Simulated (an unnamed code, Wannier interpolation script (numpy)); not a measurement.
# TaP: cost and accuracy of the Hall conductivities, part 2 of 2

Aim: repeat the whole chain for TaP with tighter settings, and see what each step buys.

unnamed code; PBE, plane waves, spinors with spin–orbit coupling; Wannier interpolation.

So far, spin Hall conductivity: step 4 (interpolation on dense meshes) -259; step 7 (sums over the zone) -183.

## (8) The state with spin–orbit coupling, the unnamed code

Level of this step: PBE plane-wave DFT on spinors with spin-orbit coupling, PAW potentials (unnamed code).

The chain is run anew with the self-consistent mesh, the Wannier mesh and the top of the frozen window raised together, so their effects aren't told apart.

File input.yaml:

```yaml
crystal:
  lattice:
    - [3.3203021954, 0.0, 0.0]
    - [-1.6601510977, 2.8754660495, 0.0]
    - [0.0, 0.0, 3.31201095]
  atoms:
    - { symbol: Ta, position: [0.66666667, 0.33333333, 0.0] }
    - { symbol: P, position: [0.0, 0.0, 0.5] }
kpoints:
  mp_grid: { grid: [9, 9, 8] }
  band_path:
    path:
      - [0.0, 0.0, 0.0]
      - [0.5, 0.0, 0.0]
      - [0.3333333333, 0.3333333333, 0.0]
      - [0.0, 0.0, 0.0]
      - [0.0, 0.0, 0.5]
      - [0.5, 0.0, 0.5]
    npoints: 15
scf:
  occupations: { method: fermi_dirac, width: 0.05 }
  n_extra_bands: 18
  max_iter: 120
hamiltonian:
  xc: pbe
magnetization:
  noncollinear: true
  spin_orbit: true
output:
  write_bands: true
  eigenvalues: true
checkpoint:
  write: ck
```

On the command line:

```sh
$ dft run input.yaml --threads 2 --pin off --max-ram 5120MiB --backend cpu --events-out ev --progress --plain --runs-dir out
```

Numbers of over 12 decimals in the logs are rounded to 6 here.

Log:

```text
[...]
Crystal: 2 atoms, lattice volume = 31.621 Å³
Basis set: ecut = 420 eV, 635 PW (Γ)
Bands: 36, of which v1, the nominal top of the filled ones, is band 18 counted from 1 (17 counted from 0)
Symmetry: 12 space group operations + 12 with time reversal
[...]
k-points: 60 of 648 (time reversal used)
Projection manifold: j_resolved (fully-relativistic pseudo-atomic orbitals)
[...]
k-point 0: bands = [... 14 lower, 13.5597, 13.5597, 15.1289, 15.1289, 17.8595, 17.8595, 18.1404, 18.1404, ... 14 higher]
  k-point 1: bands = [... 14 lower, 13.6794, 13.6794, 15.4235, 15.4235, 17.1119, 17.1119, 17.1404, 17.4228, ... 14 higher]
  k-point 2: bands = [... 14 lower, 13.9618, 13.9618, 15.9478, 16.0073, 16.0073, 16.3147, 16.5315, 16.5315, ... 14 higher]
  k-point 59: bands = [... 14 lower, 12.8830, 12.9641, 15.4506, 15.4914, 18.5439, 18.5494, 19.7031, 19.8022, ... 14 higher]
[key lines of the parts left out:]
SCF converged after 7 iterations
Magnetization: |M| = 0.0000 μB,  M = (+0.0000, +0.0000, +0.0000) μB
Free energy (F): -10712.407207 eV
Fermi energy:    15.831130 eV
```

The job ended after 9.2 s (2 threads of Arm Neoverse V2, shared host; peak memory 0.44 GiB; 18 s of CPU time).

Read from the output:

| Quantity | Value |
| --- | --- |
| Fermi energy | 15.83 eV |

The run, held to time reversal, converged; its Fermi energy lies at 15.83 eV on this program's zero.

Against the run before, the free energy moves by -0.21 meV an atom.

## (9) The Wannier set

The Wannier step is made anew for this run.

Trial orbitals: Ta 6s, Ta 6p, Ta 5d, P 3s and P 3p (26 spinor functions). The windows are counted from the Fermi energy of the run before: outer to 39.5 eV above it, frozen to 4.0 eV.

input.yaml, the sections that differ from step 8:

```yaml
kpoints:
  mp_grid: { grid: [9, 9, 8] }
checkpoint:
  read: ck
output:
  wannier:
    kmesh: [6, 6, 5]
    projections:
      - { species: Ta, l: s, shell: 6 }
      - { species: Ta, l: p, shell: 6 }
      - { species: Ta, l: d, shell: 5 }
      - { species: P, l: s, shell: 3 }
      - { species: P, l: p, shell: 3 }
    seedname: w
    disentanglement: { window: [2.16, 55.33], frozen_window: [2.16, 19.83] }
# crystal, scf, hamiltonian, magnetization: as in step 8
```

Log:

```text
[...]
Crystal: 2 atoms, lattice volume = 31.621 Å³
Basis set: ecut = 420 eV, 635 PW (Γ)
Bands: 36, of which v1, the nominal top of the filled ones, is band 18 counted from 1 (17 counted from 0)
Symmetry: 12 space group operations + 12 with time reversal
[...]
k-points: 60 of 648 (time reversal used)
Projection manifold: j_resolved (fully-relativistic pseudo-atomic orbitals)
[...]
k-point 0: bands = [... 14 lower, 13.5597, 13.5597, 15.1288, 15.1288, 17.8595, 17.8595, 18.1404, 18.1404, ... 14 higher]
  k-point 1: bands = [... 14 lower, 13.6794, 13.6794, 15.4235, 15.4235, 17.1119, 17.1119, 17.1405, 17.4229, ... 14 higher]
  k-point 2: bands = [... 14 lower, 13.9618, 13.9618, 15.9479, 16.0073, 16.0073, 16.3148, 16.5315, 16.5315, ... 14 higher]
  k-point 59: bands = [... 14 lower, 12.8830, 12.9641, 15.4506, 15.4914, 18.5439, 18.5494, 19.7031, 19.8023, ... 14 higher]
[key lines of the parts left out:]
SCF converged after 2 iterations
Magnetization: |M| = 0.0000 μB,  M = (+0.0000, +0.0000, +0.0000) μB
Free energy (F): -10712.407207 eV
Fermi energy:    15.831146 eV
```

Wall time 26 s (2 threads); peak memory 0.88 GiB.

The run warns that some states missed the solver's threshold; the test on the path below shows whether that reached the model.

The run wrote the overlaps, projections and energies for the next step.

## (10) Interpolation on dense meshes

The script again builds its own model from the overlaps and sums it.

File berry.in:

```
seed = w
model = projections
fermi_energy = 15.83113
temperature = 100
threads = 2
electrons = 10
meshes = 24 24 20  48 48 40  72 72 60
reduce_mesh = true
outer_window = 2.16 55.11
frozen_window = 2.16 19.83
subspace_iterations = 15
spread_steps = 150
start = atomic
broadening = 0.1
plane = -0.0 -0.5 -0.5  0 1 0  0 0 1
plane_points = 61
node_window = 0.2
node_mesh = 14
bands_file = bands.tsv
path = 0 0 0  0.5 0 0  0.33333333 0.33333333 0  0 0 0  0 0 0.5  0.5 0 0.5
check_window = 1.5
```

On the command line:

```sh
$ python berry.py berry.in
```

Log:

```text
Wannier interpolation of Berry-phase quantities

 bands 76, functions 26, k-points 180 (6 6 5), neighbours 8
 states in the outer window: 60 to 67; frozen: 12 to 18
 subspace: Omega_I = 25.9267 A^2 after 15 iterations; least singular value of the projections 1.07e-01; spread descent 150 steps; share on the trial orbitals 0.9781
 total spread 33.8733 A^2
   n      centre (A)                     spread (A^2)
   1    1.4224    1.5898    0.0892     1.4110
   2    1.8653    1.5533   -0.0652     1.4267
   3    1.6130    1.2686   -0.7209     1.4599
   4    1.9221    1.2418    0.6723     1.4316
   5    2.3075    1.4710    0.2229     1.4099
   6    0.9592    1.4830   -0.0886     1.4240
[...]
sums are averaged over 24 operations of the point group (12 with time reversal)
 Fermi level of the model for 10 electrons at 100 K: 15.7538 eV (-77 meV from the typed one)

 bands on the path within 1.5 eV of the Fermi level: miss against the run's own, r.m.s. 13.5 meV, largest 40 meV (509 levels)
 model ready after 25 s

 anomalous Hall conductivity at the Fermi level (S/cm)
   mesh            T = 0: yz          zx          xy    |  T: yz          zx          xy       seconds   points summed
   24   24   20          0.0         0.0         0.0  |         0.0         0.0         0.0       6.6     11520
   48   48   40          0.0         0.0         0.0  |         0.0         0.0         0.0       5.1      9000
   72   72   60          0.0         0.0         0.0  |         0.0         0.0         0.0      13.3     23940
 mesh 24 24 20: spin Hall z:xy x:yz y:zx    -197.1    -278.6    -222.1; orbital    2517.5    1796.7    2001.5; Nernst   0.000   0.000   0.000
 mesh 48 48 40: spin Hall z:xy x:yz y:zx    -220.5    -284.5    -299.6; orbital    2469.4    1784.9    1987.8; Nernst   0.000   0.000   0.000
 mesh 72 72 60: spin Hall z:xy x:yz y:zx    -235.7    -278.0    -275.3; orbital    2467.2    1780.1    1983.8; Nernst   0.000   0.000   0.000
 largest part removed by the averaging on the shifted mesh 24 24 20 (noise of model and mesh): ahc 20, shc 37, ohc 29

 at the Fermi level, T = 100 K: states below 9.999, density of states 0.289 /eV a cell
[...]
plasma energies xx yy zz (eV):    1.565    1.565    2.066
[...]
spin Hall conductivity ((hbar/e) S/cm); rows current, columns field
   x         0.0        0.0        0.0
             0.0        0.0     -278.0
             0.0      275.3        0.0
   y         0.0        0.0      278.0
             0.0        0.0        0.0
          -275.3        0.0        0.0
   z         0.0     -235.7        0.0
           235.7        0.0        0.0
             0.0        0.0        0.0
 orbital (atom-centred) Hall conductivity ((hbar/e) S/cm); rows current, columns field
   x         0.0        0.0        0.0
             0.0        0.0     1780.1
             0.0    -1983.8        0.0
   y         0.0        0.0    -1780.1
             0.0        0.0        0.0
          1983.8        0.0        0.0
   z         0.0     2467.2        0.0
         -2467.2        0.0        0.0
             0.0        0.0        0.0
[...]
curvature map on 61 x 61 points: largest |Omega| x y z (A^2)       33.7       31.0       45.3

 touching points of neighbouring bands within 0.2 eV: 5 found (1 s; the search isn't exhaustive)
    k (fractional)              lower band  E-EF (eV)  Chern number
   0.0000   0.0000  -0.4000       11      -0.070 line or unresolved
  -0.0205   0.0258   0.4558       11      -0.062 line or unresolved
  -0.0001  -0.0481   0.4862       11      -0.024 line or unresolved
   0.0111  -0.0026   0.3255       10      -0.002 line or unresolved
  -0.0060   0.0041  -0.3562       10      -0.051 line or unresolved

 done after 55 s
```

Elapsed: 55 s, on 2 threads; peak memory 0.67 GiB; 83 s of CPU time.

Counting electrons on the dense mesh moves the Fermi energy by -77 meV from the typed one; the mesh and smearing of the self-consistent run and the miss of the model all enter. All sums of the script use the moved value.

The model follows the run's bands within 1.5 eV of the Fermi energy to 13 meV r.m.s. and 40 meV at worst, inside the 50 and 400 meV that were set as limits.

On the meshes from coarse to fine the spin Hall component z:xy at 100 K reads -197, -220 and -236 (hbar/e) S/cm. The last step changes it by about 6 %, in the same direction as the step before and not much less, so it is still drifting.

## (11) The runs together

```tsv
run	spin Hall conductivity ((hbar/e) S/cm)	miss along the path near the Fermi energy, r.m.s. (eV)	core-minutes
420 eV, SCF 6×6×5, Wannier 4×4×4	-259	0.0407	2.0
420 eV, SCF 7×7×6, Wannier 5×5×4	-183	0.0143	2.1
420 eV, SCF 9×9×8, Wannier 6×6×5	-236	0.0135	3.0
```

The runs together, line y:zx. Table of spin Hall conductivity, y:zx by shift of the Fermi energy, zero at the neutral filling; values in (hbar/e) S/cm:

```tsv
shift of the Fermi energy (eV)	420 eV, SCF 6×6×5, Wannier 4×4×4	420 eV, SCF 7×7×6, Wannier 5×5×4	420 eV, SCF 9×9×8, Wannier 6×6×5
-1.50	-1070	-839	-1018
-1.35	-498	-338	-482
-1.20	-168	-68.9	-168
-1.05	-144	-135	-141
-0.95	-164	-154	-179
-0.80	-193	-199	-226
-0.65	-176	-186	-218
-0.50	-207	-260	-287
-0.35	-277	-321	-339
-0.20	-315	-349	-352
-0.05	-314	-294	-288
0.00	-349	-331	-275
0.05	-357	-362	-320
0.20	-319	-323	-293
0.35	-381	-368	-348
0.50	-290	-231	-248
0.65	-60.1	-53.6	-58.1
0.80	36.8	71.9	54.8
0.95	101	146	120
1.05	97.6	130	143
1.20	96.4	175	164
1.35	101	145	115
1.50	51.7	107	90.6
```

## (12) What came out

```json
{
 "spin Hall conductivity z:xy, 420 eV, SCF 6×6×5, Wannier 4×4×4": "-259 (hbar/e) S/cm",
 "spin Hall conductivity z:xy, 420 eV, SCF 7×7×6, Wannier 5×5×4": "-183 (hbar/e) S/cm",
 "spin Hall conductivity z:xy, 420 eV, SCF 9×9×8, Wannier 6×6×5": "-236 (hbar/e) S/cm"
}
```

**Reading.** From the first to the last of the runs compared the spin Hall conductivity goes from -259 to -236 (hbar/e) S/cm, at 1.5 times the cost; the last two still differ by 53, so even the tightest is not shown to be converged. The key l_leaves_out is set in some of the runs alone, so the orbital Hall values in their logs rest on different operators. Some of the Wannier steps also ran the program's own minimisation, which adds to their cost and isn't used in the sums. Only the intrinsic part is computed; wherever there are carriers, scattering adds side-jump and skew parts of either sign. The cell comes from a database of computed structures and need not be a phase that has been made.

[Logs and program files are shortened in this print: banners, set-up blocks, solver, clock and traceback lines can be left out without a mark of their own.]

[Logs are printed without paths, hosts, clocks, repeated set-up lines and the standing remarks that a program may print on its own settings, such as how far it seeks lower states.]

[Hosts, paths, dates, database ids (printed as entryN), source tags and the programs' standing remarks are cut or masked in the printed files.]

[Where a cell is said to come from a database of computed structures, the database is the Materials Project.]

[Lattice constants of own cells that a recipe calls measured were typed without a cited source.]
